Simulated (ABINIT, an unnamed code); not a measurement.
# Rb (Im-3m): electron-phonon coupling, part 4 of 6

Aim: phonons of metallic Rb (Im-3m) and how strongly they couple to the electrons.

ABINIT 10.8.3; DFT PBE, scalar-relativistic, plane waves, PseudoDojo norm-conserving pseudopotentials.

So far. Step 6 (Dispersion): All branches are real along the path. Step 7 (Sums over the zone): At 300 K the heat capacity has reached 100 % of the Dulong-Petit value. The relaxed cell has a = 5.677 Å (conventional setting).

The database entry behind the starting cell lists a temperature near 78 K, so it need not match the best structure at ambient conditions.

### 9. Coupling on the Fermi surface

The double-delta sum over the Fermi surface is done by tetrahedra, which need no width.

Input file eph.abi:

```
# electron-phonon driver
optdriver 7
eph_task 1
getwfk_filepath "nscfo_WFK"
getddb_filepath "all_DDB"
getdvdb_filepath "all_DVDB"
ddb_ngqpt 4 4 4
eph_intmeth 2
eph_fsewin 0.15
symdynmat 0
dipdip 0
dipquad 0
quadquad 0
ph_ngqpt 12 12 12
ph_nqshift 1
ph_qshift 0.0 0.0 0.0
ph_intmeth 1
ph_smear 3.0 meV
ph_ndivsm 8
ph_nqpath 6
ph_qpath 
    0.0 0.0 0.0
    0.5 -0.5 0.5
    0.0 0.0 0.5
    0.0 0.0 0.0
    0.25 0.25 0.25
    0.5 -0.5 0.5
prtphdos 0

# basis, mesh and filling
ecut 20.0
ngkpt 16 16 16
nshiftk 1
shiftk 0.0 0.0 0.0
istwfk *1
occopt 7
tsmear 0.01
nband 10
nstep 100
diemac 1000000.0
prtebands 0
prtgsr 0

# cell and atoms
acell 3*1.0 Angstrom
rprim 
    -2.838308012 2.838308012 2.838308012
    2.838308012 -2.838308012 2.838308012
    2.838308012 2.838308012 -2.838308012
ntypat 1
znucl 37
natom 1
typat 1
xred 
    0.0 0.0 0.0
pp_dirpath "./pseudo"
pseudos "Rb.upf"
```

Command:

```console
> mrgdv merge all_DVDB dfpt_gammao_POT1 dfpt_qo_DS1_POT1 dfpt_qo_DS1_POT2 dfpt_qo_DS2_POT1 dfpt_qo_DS2_POT2 dfpt_qo_DS3_POT1 dfpt_qo_DS3_POT3 dfpt_qo_DS4_POT1 dfpt_qo_DS5_POT1 dfpt_qo_DS6_POT1 dfpt_qo_DS6_POT3 dfpt_qo_DS7_POT1
> OMP_NUM_THREADS=1 mpirun -n 4 abinit eph.abi > eph.log
```

eph.abo, the main output file:

```text
[banners, grids, parts of the stress and lines that vanish by symmetry left out]
- input  file    -> eph.abi
- output file    -> eph.abo
- root for input  files -> ephi
- root for output files -> epho

 Symmetries : space group Im -3 m (#229); Bravais cI (body-center cubic)
================================================================================
 Values of the parameters that define the memory need of the present run
     intxc =       0    ionmov =       0      iscf =       7    lmnmax =       7
     lnmax =       7     mgfft =      40  mpssoang =       4    mqgrid =    3001
     natom =       1  nloc_mem =       1    nspden =       1   nspinor =       1
    nsppol =       1      nsym =      48    n1xccc =    2501    ntypat =       1
    occopt =       7   xclevel =       2
-    mband =          10        mffmem =           1         mkmem =          37
       mpw =        2661          nfft =       64000          nkpt =         145
================================================================================
================================================================================

--------------------------------------------------------------------------------
------------- Echo of variables that govern the present computation ------------
--------------------------------------------------------------------------------
-
- outvars: echo of selected default values
-   iomode0 =  0 , fftalg0 =312 , wfoptalg0 =  0
-
- outvars: echo of global parameters not present in the input file
-  max_nthreads =    1
-
 -outvars: echo values of preprocessed input variables --------
            acell      1.8897261259E+00  1.8897261259E+00  1.8897261259E+00 Bohr
              amu      8.54678000E+01
        ddb_ngqpt        4    4    4
           dipdip           0
          dipquad           0
             ecut      2.00000000E+01 Hartree
       eph_fsewin      1.50000000E-01 Hartree
-          fftalg         312
           istwfk        1    0    0    0    0    0    0    0    1    0
                         0    0    0    0    0    0    0    0    0    0
                         0    0    0    0    0    0    0    0    0    0
                         0    0    0    0    0    0    0    0    0    0
                         0    0    0    0    0    0    0    0    0    0
                       outvar_i_n : Printing only first  50 k-points.
              ixc     -101130
              kpt      0.00000000E+00  0.00000000E+00  0.00000000E+00
                       6.25000000E-02  0.00000000E+00  0.00000000E+00
                       1.25000000E-01  0.00000000E+00  0.00000000E+00
                       1.87500000E-01  0.00000000E+00  0.00000000E+00
                       [...]
                       outvar_i_n : Printing only first  50 k-points.
         kptrlatt       16    0    0      0   16    0      0    0   16
          kptrlen      1.48641131E+02
P           mkmem          37
            natom           1
            nband          10
            ngfft          40      40      40
             nkpt         145
            nstep         100
             nsym          48
           ntypat           1
              occ      2.000000  2.000000  2.000000  2.000000  1.000000  0.000000
                       0.000000  0.000000  0.000000  0.000000
                       2.000000  2.000000  2.000000  2.000000  1.000000  0.000000
                       0.000000  0.000000  0.000000  0.000000
                       [...]
                       prtocc : prtvol=0, do not print more k-points.
           occopt           7
        optdriver           7
       ph_intmeth        1
        ph_ndivsm           8
         ph_ngqpt       12   12   12
        ph_nqpath           6
         ph_smear      1.10247967E-04 Hartree
        prtebands           0
           prtgsr           0
         prtphdos           0
         quadquad           0
            rprim     -2.8383080120E+00  2.8383080120E+00  2.8383080120E+00
                       2.8383080120E+00 -2.8383080120E+00  2.8383080120E+00
                       2.8383080120E+00  2.8383080120E+00 -2.8383080120E+00
          spgroup         229
        symdynmat        0
           symrel      1  0  0   0  1  0   0  0  1      -1  0  0   0 -1  0   0  0 -1
                      -1 -1 -1   0  0  1   0  1  0       1  1  1   0  0 -1   0 -1  0
                       0  1  0   1  0  0  -1 -1 -1       0 -1  0  -1  0  0   1  1  1
                       0  0  1  -1 -1 -1   1  0  0       0  0 -1   1  1  1  -1  0  0
                       [...]
            typat      1
              wtk        0.00024    0.00293    0.00293    0.00293    0.00293    0.00293
                         0.00293    0.00293    0.00146    0.00586    0.01172    0.01172
                         0.01172    0.01172    0.01172    0.01172    0.00586    0.01172
                         0.01172    0.01172    0.01172    0.00586    0.00586    0.01172
                       [...]
                       outvars : Printing only first  50 k-points.
            znucl       37.00000

================================================================================

 chkinp: Checking input parameters for consistency.

================================================================================
== DATASET  1 ==================================================================
-   mpi_nproc: 4, omp_nthreads: 1 (-1 if OMP is not activated)

--- !DatasetInfo
iteration_state: {dtset: 1, }
dimensions: {natom: 1, nkpt: 145, mband: 10, nsppol: 1, nspinor: 1, nspden: 1, mpw: 2661, }
cutoff_energies: {ecut:  20.0, pawecutdg:  -1.0, }
electrons: {nelect:   9.00000000E+00, charge:   0.00000000E+00, occopt:   7.00000000E+00, tsmear:   1.00000000E-02, }
meta: {optdriver: 7, eph_task: 1, }
...

 mkfilename: getwfk from: nscfo_WFK

 mkfilename: getddb from: all_DDB

 mkfilename: getdvdb from: all_DVDB

- Reading GS states from WFK file: nscfo_WFK
- Reading DDB from file: all_DDB
- Reading DVDB from file: all_DVDB

  ==== Info on the Cryst% object ====
 Real(R)+Recip(G) space primitive vectors, cartesian coordinates (Bohr,Bohr^-1):
 R(1)= -5.3636248  5.3636248  5.3636248  G(1)=  0.0000000  0.0932205  0.0932205
 R(2)=  5.3636248 -5.3636248  5.3636248  G(2)=  0.0932205  0.0000000  0.0932205
 R(3)=  5.3636248  5.3636248 -5.3636248  G(3)=  0.0932205  0.0932205  0.0000000
 Unit cell volume ucvol=  6.1721314E+02 bohr^3
 Angles (23,13,12)=  1.09471221E+02  1.09471221E+02  1.09471221E+02 degrees
 Time-reversal symmetry is present
 Reduced atomic positions [iatom, xred, symbol]:
    1)    0.0000000  0.0000000  0.0000000  Rb

 DDB file with 8 blocks has been read.
- Cannot find dielectric tensor and Born effective charges in DDB file: all_DDB
 Values initialized with zeros.
- Cannot find quadrupole tensor in DDB file: all_DDB
 Values initialized with zeros.
       Homogeneous q point set in the B.Z.
 Grid q points  :       64
  1)   0.00000000E+00  0.00000000E+00  0.00000000E+00
  2)   2.50000000E-01  0.00000000E+00  0.00000000E+00
  3)   5.00000000E-01  0.00000000E+00  0.00000000E+00
  4)  -2.50000000E-01  0.00000000E+00  0.00000000E+00
  5)   0.00000000E+00  2.50000000E-01  0.00000000E+00
  6)   2.50000000E-01  2.50000000E-01  0.00000000E+00
  7)   5.00000000E-01  2.50000000E-01  0.00000000E+00
  8)  -2.50000000E-01  2.50000000E-01  0.00000000E+00
  9)   0.00000000E+00  5.00000000E-01  0.00000000E+00
 10)   2.50000000E-01  5.00000000E-01  0.00000000E+00
 11)   5.00000000E-01  5.00000000E-01  0.00000000E+00
 12)  -2.50000000E-01  5.00000000E-01  0.00000000E+00
 13)   0.00000000E+00 -2.50000000E-01  0.00000000E+00
 14)   2.50000000E-01 -2.50000000E-01  0.00000000E+00
[...]
58)   2.50000000E-01  5.00000000E-01 -2.50000000E-01
 59)   5.00000000E-01  5.00000000E-01 -2.50000000E-01
 60)  -2.50000000E-01  5.00000000E-01 -2.50000000E-01
 61)   0.00000000E+00 -2.50000000E-01 -2.50000000E-01
 62)   2.50000000E-01 -2.50000000E-01 -2.50000000E-01
 63)   5.00000000E-01 -2.50000000E-01 -2.50000000E-01
 64)  -2.50000000E-01 -2.50000000E-01 -2.50000000E-01

 The interatomic forces have been obtained

--- Pseudopotential description ------------------------------------------------
- pspini: atom type   1  psp file is ./pseudo/Rb.upf

   3.05146072E+02                                ecore*ucvol(ha*bohr**3)
--------------------------------------------------------------------------------

 Linear tetrahedron method.
 Mesh step:  10.0 (meV) with npts: 3831
 From emin: -31.3 to emax:   7.0 (eV)
 Number of k-points in the IBZ: 145
 Fermi level:   4.76322651E-01 (eV)
 Total electron DOS at Fermi level in states/eV:   9.17234039E-01
 Total number of electrons at eF:    9.0

- Writing electron DOS to file: epho_EDOS

 ==== Fermi surface info ====
 FS integration done with tetrahedron method
 Total number of k-points in the full mesh: 4096
 For spin: 1
    Number of BZ k-points close to the Fermi surface: 4096 [100.0 %]
    Maximum number of bands crossing the Fermi level: 5
    min band: 5
    Max band: 9

 q-point =    0.000000E+00    0.000000E+00    0.000000E+00
 Mode number    Frequency (Ha)  Linewidth (Ha)  Lambda(q,n)
    1        0.000000E+00    0.000000E+00    0.000000E+00
    2        0.000000E+00    0.000000E+00    0.000000E+00
    3        0.000000E+00    0.000000E+00    0.000000E+00

 q-point =    2.500000E-01    0.000000E+00    0.000000E+00
 Mode number    Frequency (Ha)  Linewidth (Ha)  Lambda(q,n)
    1        3.001984E-05    6.324973E-11    8.950788E-04
    2        9.586658E-05   -2.288053E-11   -3.175053E-05
    3        1.504838E-04    2.274887E-07    1.281148E-01

 q-point =    5.000000E-01    0.000000E+00    0.000000E+00
 Mode number    Frequency (Ha)  Linewidth (Ha)  Lambda(q,n)
    1        4.128596E-05    9.870429E-08    7.385001E-01
    2        1.362568E-04    1.304070E-07    8.957857E-02
    3        2.152855E-04    2.912173E-07    8.013220E-02

 q-point =    2.500000E-01    2.500000E-01    0.000000E+00
 Mode number    Frequency (Ha)  Linewidth (Ha)  Lambda(q,n)
    1        8.210883E-05    3.781996E-08    7.154193E-02
    2        1.502011E-04    5.385406E-08    3.044328E-02
    3        1.971460E-04    2.093303E-07    6.868711E-02

 q-point =    2.500000E-01    2.500000E-01    2.500000E-01
 Mode number    Frequency (Ha)  Linewidth (Ha)  Lambda(q,n)
[...]
q-point =   -2.500000E-01    2.500000E-01    2.500000E-01
 Mode number    Frequency (Ha)  Linewidth (Ha)  Lambda(q,n)
[...]
3        1.514383E-04    2.003161E-07    1.113944E-01

 q-point =    5.000000E-01    5.000000E-01    2.500000E-01
 Mode number    Frequency (Ha)  Linewidth (Ha)  Lambda(q,n)
    1        1.391886E-04    3.891406E-08    2.561644E-02
    2        1.714031E-04    4.284946E-08    1.860061E-02
    3        2.072209E-04    1.510313E-07    4.485586E-02

 q-point =    5.000000E-01    5.000000E-01    5.000000E-01
 Mode number    Frequency (Ha)  Linewidth (Ha)  Lambda(q,n)
    1        2.009842E-04    4.333306E-08    1.368091E-02
    2        2.009842E-04    4.333077E-08    1.368019E-02
    3        2.009842E-04    5.517526E-08    1.741967E-02

 lambda=   0.2106

== END DATASET(S) ==============================================================
================================================================================

 -outvars: echo values of variables after computation
            acell      1.8897261259E+00  1.8897261259E+00  1.8897261259E+00 Bohr
           etotal      0.0000000000E+00
            fcart      0.0000000000E+00  0.0000000000E+00  0.0000000000E+00
           strten      0.0000000000E+00  0.0000000000E+00  0.0000000000E+00
================================================================================
```

This step gave:

* electron-phonon coupling constant: 0.2106
* density of states at the Fermi level: 0.9172 states/eV/cell
* logarithmic mean frequency weighted by the coupling: 30.4 K

Couplings of single modes at the solved wavevectors; frequencies and widths converted from Hartree. Mode couplings:

| q (fractions) | mode | frequency (cm⁻¹) | lambda | linewidth (GHz) |
| --- | --- | --- | --- | --- |
| 0.25 0 0 | 1 | 6.6 | 9.00e-4 | 0 |
| 0.25 0 0 | 2 | 21 | 0 | 0 |
| 0.25 0 0 | 3 | 33 | 0.1281 | 1.5 |
| 0.5 0 0 | 1 | 9.1 | 0.7385 | 0.65 |
| 0.5 0 0 | 2 | 29.9 | 0.0896 | 0.86 |
| 0.5 0 0 | 3 | 47.2 | 0.0801 | 1.92 |
| 0.25 0.25 0 | 1 | 18 | 0.0715 | 0.25 |
| 0.25 0.25 0 | 2 | 33 | 0.0304 | 0.35 |
| 0.25 0.25 0 | 3 | 43.3 | 0.0687 | 1.38 |
| 0.25 0.25 0.25 | 1 | 35.2 | 0.0492 | 0.65 |
| 0.25 0.25 0.25 | 2 | 35.2 | 0.0492 | 0.65 |
| 0.25 0.25 0.25 | 3 | 35.2 | 0.0495 | 0.66 |
| -0.25 0.25 0.25 | 1 | 30.4 | 0.0257 | 0.25 |
| -0.25 0.25 0.25 | 2 | 30.4 | 0.0257 | 0.25 |
| -0.25 0.25 0.25 | 3 | 33.2 | 0.1114 | 1.32 |
| 0.5 0.5 0.25 | 1 | 30.5 | 0.0256 | 0.26 |
| 0.5 0.5 0.25 | 2 | 37.6 | 0.0186 | 0.28 |
| 0.5 0.5 0.25 | 3 | 45.5 | 0.0449 | 0.99 |
| 0.5 0.5 0.5 | 1 | 44.1 | 0.0137 | 0.29 |
| 0.5 0.5 0.5 | 2 | 44.1 | 0.0137 | 0.29 |
| 0.5 0.5 0.5 | 3 | 44.1 | 0.0174 | 0.36 |

ω_log is not in the output file: it is worked out here from the mode couplings with the weights of the stars. The run also writes an interpolated α²F; it is smeared by 3 meV, which distorts soft spectra, and is not used here.

λ sums to 0.21 on the q mesh, where the acoustic modes at Γ count as zero; the strongest single coupling, 0.74, is that of mode 1 at q = (0.5 0 0) (the Gaussian sums give totals of 0.20 and 0.20), a spike that the Gaussian sums don't show.

[end of part 4 of 6]

[Host names and launcher messages were left out of these logs when they were recorded.]

[Logs are printed without paths, hosts, clocks, repeated set-up lines and the standing remarks that a program may print on its own settings, such as how far it seeks lower states.]

[Hosts, paths, dates, database ids (printed as entryN), source tags and the programs' standing remarks are cut or masked in the printed files.]
